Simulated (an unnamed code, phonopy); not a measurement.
Entries from a set of simulations; values are calculated unless marked as measured.

```
! title: CdO (Monteponite, Fm-3m): phonons against volume
! method: DFT PBEsol, scalar-relativistic, plane waves, PAW
! program: the unnamed code and phonopy 4.10.0
! settings of one run: cutoff 420 eV, 16×16×16 k-mesh, Methfessel-Paxton occupations, smearing width 0.2 eV, search for lower states off, 4×4×4 q-mesh, PAW set soft 2
! cost: 14 runs, 21 min in all on 8 threads of Arm Neoverse V1, shared host (the runs of this entry)
! notes: The fit leaves out the electrons’ free energy, which adds to C_P and to the expansion of a metal at high temperature. This functional closes the gap of a crystal that is a semiconductor, so the runs use smearing; on a Γ-centred mesh partly filled states at the band edge can then soften the optical modes and make the results hang on the k-mesh, which was not tested here.
! volume expansion coefficient at 300 K: 44.41 1e-6/K
! isothermal bulk modulus at 300 K: 130.9 GPa
! C_P at 300 K: 23.16 J/mol-atom/K
! Grüneisen parameter at 300 K: 2.035
! mean mode Grüneisen parameter at 300 K: 1.94
CELL_PARAMETERS angstrom
0.00000 2.34506 2.34506
2.34506 0.00000 2.34506
2.34506 2.34506 0.00000
ATOMIC_POSITIONS crystal
Cd 0.00000 0.00000 0.00000
O 0.50000 0.50000 0.50000
```

[Logs are printed without paths, hosts, clocks, repeated set-up lines and the standing remarks that a program may print on its own settings, such as how far it seeks lower states.]

[Hosts, paths, dates, database ids (printed as entryN), source tags and the programs' standing remarks are cut or masked in the printed files.]

[A step with changed settings may run another functional than the one named; its input shows which.]
